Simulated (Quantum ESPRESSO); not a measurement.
**Grüneisen parameters and expansion of CaO (Fm-3m)**

Aim: how the vibrations of CaO shift with volume, and the expansion that follows.

What experiment has found for this phase:
- heat capacity C_P per formula unit 42.2 J/mol/K and bulk modulus 113 GPa near room temperature (given in “High-Throughput Prediction of Finite-Temperature Properties using the Quasi-Harmonic Approximation”, 2016, arXiv:1603.06924)

Calculated with Quantum ESPRESSO 7.5; DFT LDA, scalar-relativistic, plane waves, PseudoDojo norm-conserving pseudopotentials.

**1. Starting point**

The structure is cubic, space group Fm-3m (No. 225). Conventional cell: a = 4.813 Å, b = 4.813 Å, c = 4.813 Å, α = 90.00°, β = 90.00°, γ = 90.00°. Nearest to Ca lie 6 O at 2.41 Å. O has 6 Ca at 2.41 Å nearest. Farther neighbours and most contacts between anions are not listed.

**2. A first coarse run**

Before spending time, one coarse run tells the gap and the pressure of the starting cell.

probe.in reads:

```
&control
   calculation = 'scf'
   prefix = 'x'
   outdir = './tmp'
   pseudo_dir = './pseudo'
   tprnfor = .true.
   tstress = .true.
   verbosity = 'high'
/
&system
   ibrav = 0
   nat = 2
   ntyp = 2
   ecutwfc = 84.0
   occupations = 'smearing'
   smearing = 'gaussian'
   degauss = 0.01
/
&electrons
   conv_thr = 1.0d-07
   mixing_beta = 0.7
   electron_maxstep = 100
/
ATOMIC_SPECIES
 Ca     40.0780  Ca.upf
 O      15.9990  O.upf
CELL_PARAMETERS angstrom
     0.000000000    2.406500000    2.406500000
     2.406500000    0.000000000    2.406500000
     2.406500000    2.406500000    0.000000000
ATOMIC_POSITIONS crystal
 Ca     0.000000000   0.000000000   0.000000000
 O      0.500000000   0.500000000   0.500000000
K_POINTS automatic
 6 6 6 0 0 0
```

The run is started by

```sh
$ OMP_NUM_THREADS=1 mpirun -n 8 pw.x -nk 8 -in probe.in > probe.out
```

Log:

```text
Program PWSCF v.7.5

     This program is part of the open-source Quantum ESPRESSO suite
     for quantum simulation of materials; please cite
         "P. Giannozzi et al., J. Phys.:Condens. Matter 21 395502 (2009);
         "P. Giannozzi et al., J. Phys.:Condens. Matter 29 465901 (2017);
         "P. Giannozzi et al., J. Chem. Phys. 152 154105 (2020);
     in publications or presentations arising from this work. More details at

     Message from routine setup:
     using ibrav=0 with symmetry is DISCOURAGED, use correct ibrav instead

     G-vector sticks info
     --------------------
     sticks:   dense  smooth     PW     G-vecs:    dense   smooth      PW
     Sum         955     955    283                19603    19603    3143

     Using Slab Decomposition

     bravais-lattice index     =            0
     lattice parameter (alat)  =       6.4313  a.u.
     unit-cell volume          =     188.0980 (a.u.)^3
     number of atoms/cell      =            2
     number of atomic types    =            2
     number of electrons       =        16.00
     number of Kohn-Sham states=           12
     kinetic-energy cutoff     =      84.0000  Ry
     charge density cutoff     =     336.0000  Ry
     scf convergence threshold =      1.0E-07
     mixing beta               =       0.7000
     number of iterations used =            8  plain     mixing
     Exchange-correlation= SLA  PW   NOGX NOGC
                           (   1   4   0   0   0   0   0)

     celldm(1)=   6.431314  celldm(2)=   0.000000  celldm(3)=   0.000000
     celldm(4)=   0.000000  celldm(5)=   0.000000  celldm(6)=   0.000000

     crystal axes: (cart. coord. in units of alat)
               a(1) = (   0.000000   0.707107   0.707107 )
               a(2) = (   0.707107   0.000000   0.707107 )
               a(3) = (   0.707107   0.707107   0.000000 )

     reciprocal axes: (cart. coord. in units 2 pi/alat)
               b(1) = ( -0.707107  0.707107  0.707107 )
               b(2) = (  0.707107 -0.707107  0.707107 )
               b(3) = (  0.707107  0.707107 -0.707107 )

     PseudoPot. # 1 for Ca read from file:
     ./pseudo/Ca.upf
     Pseudo is Norm-conserving + core correction, Zval = 10.0
     Using radial grid of 1724 points,  6 beta functions with:
                l(1) =   0
                l(2) =   0
                l(3) =   1
                l(4) =   1
                l(5) =   2
                l(6) =   2

     PseudoPot. # 2 for O  read from file:
     ./pseudo/O.upf
     Pseudo is Norm-conserving + core correction, Zval =  6.0
     Using radial grid of  926 points,  5 beta functions with:
                l(1) =   0
                l(2) =   0
                l(3) =   1
                l(4) =   1
                l(5) =   2

     atomic species   valence    mass     pseudopotential
     Ca               10.00    40.07800     Ca( 1.00)
     O                 6.00    15.99900     O ( 1.00)

     48 Sym. Ops., with inversion, found

                                    s                        frac. trans.

      isym =  1     identity

 cryst.   s( 1) = (     1          0          0      )
                  (     0          1          0      )
                  (     0          0          1      )

 cart.    s( 1) = (  1.0000000 -0.0000000  0.0000000 )
                  ( -0.0000000  1.0000000  0.0000000 )
                  ( -0.0000000  0.0000000  1.0000000 )

      isym =  2     180 deg rotation - cart. axis [0,0,1]

 cryst.   s( 2) = (     0          1         -1      )
                  (     1          0         -1      )
                  (     0          0         -1      )

 cart.    s( 2) = ( -1.0000000  0.0000000  0.0000000 )
                  (  0.0000000 -1.0000000  0.0000000 )
                  (  0.0000000 -0.0000000  1.0000000 )

      isym =  3     180 deg rotation - cart. axis [0,1,0]

 cryst.   s( 3) = (     0         -1          1      )
                  (     0         -1          0      )
                  (     1         -1          0      )

 cart.    s( 3) = ( -1.0000000 -0.0000000 -0.0000000 )
                  (  0.0000000  1.0000000 -0.0000000 )
                  (  0.0000000  0.0000000 -1.0000000 )

      isym =  4     180 deg rotation - cart. axis [1,0,0]

 cryst.   s( 4) = (    -1          0          0      )
                  (    -1          0          1      )
                  (    -1          1          0      )

 cart.    s( 4) = (  1.0000000  0.0000000 -0.0000000 )
                  ( -0.0000000 -1.0000000 -0.0000000 )
                  ( -0.0000000 -0.0000000 -1.0000000 )

      isym =  5     180 deg rotation - cart. axis [1,1,0]

 cryst.   s( 5) = (    -1          0          1      )
[...]
cart.    s( 5) = ( -0.0000000  1.0000000 -0.0000000 )
[...]
isym =  6     180 deg rotation - cart. axis [1,-1,0]

 cryst.   s( 6) = (     0         -1          0      )
[...]
cart.    s( 6) = (  0.0000000 -1.0000000 -0.0000000 )
[...]
isym =  7      90 deg rotation - cart. axis [0,0,-1]

 cryst.   s( 7) = (     0          1          0      )
[...]
cart.    s( 7) = (  0.0000000  1.0000000  0.0000000 )
[...]
isym =  8      90 deg rotation - cart. axis [0,0,1]

 cryst.   s( 8) = (     1          0         -1      )
[...]
cart.    s( 8) = ( -0.0000000 -1.0000000  0.0000000 )
[...]
isym =  9     180 deg rotation - cart. axis [1,0,1]

 cryst.   s( 9) = (    -1          1          0      )
[...]
cart.    s( 9) = (  0.0000000  0.0000000  1.0000000 )
[...]
isym = 10     180 deg rotation - cart. axis [-1,0,1]

 cryst.   s(10) = (     0          0         -1      )
[...]
cart.    s(10) = ( -0.0000000  0.0000000 -1.0000000 )
[...]
isym = 11      90 deg rotation - cart. axis [0,1,0]

 cryst.   s(11) = (     0          0          1      )
[...]
cart.    s(11) = ( -0.0000000 -0.0000000  1.0000000 )
[...]
isym = 12      90 deg rotation - cart. axis [0,-1,0]

 cryst.   s(12) = (     1         -1          0      )
[...]
cart.    s(12) = (  0.0000000 -0.0000000 -1.0000000 )
[...]
isym = 13     180 deg rotation - cart. axis [0,1,1]

 cryst.   s(13) = (     1          0          0      )
[...]
cart.    s(13) = ( -1.0000000  0.0000000 -0.0000000 )
[...]
14.2806  15.6257  15.6258  15.6337

     occupation numbers
     1.0000   1.0000   1.0000   1.0000   1.0000   1.0000   1.0000   1.0000
     0.0000   0.0000   0.0000   0.0000

          k = 0.2357 0.0000-0.0000 (  2453 PWs)   bands (ev):

   -29.7928 -11.1528 -10.8796 -10.8796  -7.4253   6.1140   7.1484   7.1484
    12.5883  13.0222  14.4258  14.4263

     occupation numbers
     1.0000   1.0000   1.0000   1.0000   1.0000   1.0000   1.0000   1.0000
     0.0000   0.0000   0.0000   0.0000

          k = 0.3536 0.1179-0.1179 (  2451 PWs)   bands (ev):

   -29.7485 -11.5137 -10.9232 -10.9197  -7.0951   5.4924   6.6103   6.7838
    12.5057  14.3688  15.2789  15.3935

     occupation numbers
     1.0000   1.0000   1.0000   1.0000   1.0000   1.0000   1.0000   1.0000
     0.0000   0.0000   0.0000   0.0000

          k =-0.2357-0.4714 0.4714 (  2450 PWs)   bands (ev):

   -29.7125 -11.7857 -10.9884 -10.9222  -6.8198   5.0959   6.1605   6.3284
    13.4989  14.8108  15.8786  16.3024

     occupation numbers
     1.0000   1.0000   1.0000   1.0000   1.0000   1.0000   1.0000   1.0000
     0.0000   0.0000   0.0000   0.0000

          k =-0.1179-0.3536 0.3536 (  2445 PWs)   bands (ev):

   -29.7213 -11.7407 -11.0219 -10.8776  -6.8196   5.1003   6.2034   6.3772
    13.8472  14.6090  15.2314  15.8987

     occupation numbers
     1.0000   1.0000   1.0000   1.0000   1.0000   1.0000   1.0000   1.0000
     0.0000   0.0000   0.0000   0.0000

          k = 0.0000-0.2357 0.2357 (  2445 PWs)   bands (ev):

[...]
occupation numbers
[...]
k = 0.4714 0.0000-0.0000 (  2453 PWs)   bands (ev):

[...]
occupation numbers
[...]
k =-0.1179-0.5893 0.5893 (  2436 PWs)   bands (ev):

[...]
occupation numbers
[...]
k =-0.0000-0.4714 0.4714 (  2440 PWs)   bands (ev):

[...]
occupation numbers
[...]
k =-0.7071 0.0000 0.0000 (  2450 PWs)   bands (ev):

   -29.6885 -11.4456 -11.0565 -11.0565  -7.5663   6.0248   6.9604   6.9604
    10.8305  15.3340  16.1962  16.8460

     occupation numbers
     1.0000   1.0000   1.0000   1.0000   1.0000   1.0000   1.0000   1.0000
     0.0000   0.0000   0.0000   0.0000

          k =-0.2357-0.4714 0.7071 (  2433 PWs)   bands (ev):

   -29.7134 -11.5714 -11.0872 -10.9588  -7.0516   5.4776   6.3607   6.5806
    12.6126  14.7719  15.7395  15.9672

     occupation numbers
     1.0000   1.0000   1.0000   1.0000   1.0000   1.0000   1.0000   1.0000
     0.0000   0.0000   0.0000   0.0000

          k =-0.1179-0.3536 0.5893 (  2442 PWs)   bands (ev):

   -29.6957 -11.5689 -11.1620 -11.0200  -7.0287   5.5914   6.2338   6.3235
    13.7513  13.7612  15.9673  16.3880

     occupation numbers
     1.0000   1.0000   1.0000   1.0000   1.0000   1.0000   1.0000   1.0000
     0.0000   0.0000   0.0000   0.0000

          k =-0.7071 0.2357 0.0000 (  2436 PWs)   bands (ev):

   -29.6877 -11.3502 -11.2053 -11.1557  -7.2714   6.1133   6.2547   6.5167
    12.2315  14.8999  15.6389  17.0025

     occupation numbers
     1.0000   1.0000   1.0000   1.0000   1.0000   1.0000   1.0000   1.0000
     0.0000   0.0000   0.0000   0.0000

     the Fermi energy is     9.0721 ev

!    total energy              =    -110.66383837 Ry
     estimated scf accuracy    <       0.00000003 Ry
     smearing contrib. (-TS)   =      -0.00000000 Ry
     internal energy E=F+TS    =    -110.66383837 Ry

     The total energy is F=E-TS. E is the sum of the following terms:
     one-electron contribution =     -25.33682959 Ry
     hartree contribution      =      20.54051425 Ry
     xc contribution           =     -22.93313026 Ry
     ewald contribution        =     -82.93439277 Ry

     convergence has been achieved in   8 iterations

     Forces acting on atoms (cartesian axes, Ry/au):

     atom    1 type  1   force =     0.00000000    0.00000000   -0.00000000
     atom    2 type  2   force =     0.00000000   -0.00000000   -0.00000000
     The non-local contrib.  to forces
     atom    1 type  1   force =    -0.00000000   -0.00000000    0.00000000
     atom    2 type  2   force =     0.00000000   -0.00000000   -0.00000000
     The ionic contribution  to forces
     atom    1 type  1   force =     0.00000000    0.00000000    0.00000000
     atom    2 type  2   force =     0.00000000   -0.00000000    0.00000000
     The local contribution  to forces
     atom    1 type  1   force =     0.00000000   -0.00000000   -0.00000000
     atom    2 type  2   force =    -0.00000000   -0.00000000   -0.00000000
     The core correction contribution to forces
     atom    1 type  1   force =    -0.00000000    0.00000000   -0.00000000
     atom    2 type  2   force =    -0.00000000    0.00000000   -0.00000000
     The Hubbard contrib.    to forces
     atom    1 type  1   force =     0.00000000    0.00000000    0.00000000
     atom    2 type  2   force =     0.00000000    0.00000000    0.00000000
     The SCF correction term to forces
     atom    1 type  1   force =     0.00000000    0.00000000    0.00000000
     atom    2 type  2   force =     0.00000000   -0.00000000   -0.00000000

     Total force =     0.000000     Total SCF correction =     0.000000

     Computing stress (Cartesian axis) and pressure

          total   stress  (Ry/bohr**3)                   (kbar)     P=      -76.23
  -0.00051818   0.00000000   0.00000000          -76.23        0.00        0.00
   0.00000000  -0.00051818   0.00000000            0.00      -76.23        0.00
   0.00000000   0.00000000  -0.00051818            0.00        0.00      -76.23

     kinetic stress (kbar)  25417.33      0.00      0.00
                               -0.00  25417.33      0.00
                                0.00      0.00  25417.33

     local   stress (kbar)  -6595.65      0.00      0.00
                                0.00  -6595.65      0.00
                                0.00      0.00  -6595.65

     nonloc. stress (kbar)   2381.18     -0.00     -0.00
                               -0.00   2381.18     -0.00
                               -0.00     -0.00   2381.18

     hartree stress (kbar)   5354.68      0.00      0.00
                                0.00   5354.68      0.00
                                0.00      0.00   5354.68

     exc-cor stress (kbar)   -331.74      0.00      0.00
                                0.00   -331.74      0.00
                                0.00      0.00   -331.74

     corecor stress (kbar)  -4681.96     -0.00      0.00
                               -0.00  -4681.96      0.00
                                0.00      0.00  -4681.96

     ewald   stress (kbar) -21620.06      0.00      0.00
                                0.00 -21620.06      0.00
                                0.00      0.00 -21620.06

     hubbard stress (kbar)      0.00      0.00      0.00
                                0.00      0.00      0.00
                                0.00      0.00      0.00

     DFT-D   stress (kbar)      0.00      0.00      0.00
[...]
XDM     stress (kbar)      0.00      0.00      0.00
[...]
dft-nl  stress (kbar)      0.00      0.00      0.00
                                0.00      0.00      0.00
                                0.00      0.00      0.00

     TS-vdW  stress (kbar)      0.00      0.00      0.00
                                0.00      0.00      0.00
                                0.00      0.00      0.00

     MDB     stress (kbar)      0.00      0.00      0.00
                                0.00      0.00      0.00
                                0.00      0.00      0.00

     3D-RISM stress (kbar)      0.00      0.00      0.00
                                0.00      0.00      0.00
                                0.00      0.00      0.00

     Writing all to output data dir ./tmp/x.save/ :
     XML data file, charge density, pseudopotentials, collected wavefunctions

   JOB DONE.
```

Elapsed: 1.9 s, on 8 MPI ranks of Arm Neoverse V2, shared host; 14 s of CPU time.

A gap read on the k-mesh alone can miss the band edges.

This step gave:

```yaml
volume_per_atom: 13.94 Å³
pressure: -7.623 GPa
gap_on_the_k_mesh: 3.494 eV
```

The start is under -7.6 GPa at this level and looks like an insulator or semiconductor on this mesh.

(Part 1 of 8 ends here.)

[Logs are printed without paths, hosts, clocks, repeated set-up lines and the standing remarks that a program may print on its own settings, such as how far it seeks lower states.]

[Hosts, paths, dates, database ids (printed as entryN), source tags and the programs' standing remarks are cut or masked in the printed files.]

[A step with changed settings may run another functional than the one named; its input shows which.]

[Of the runs on displaced cells, only some may be shown.]
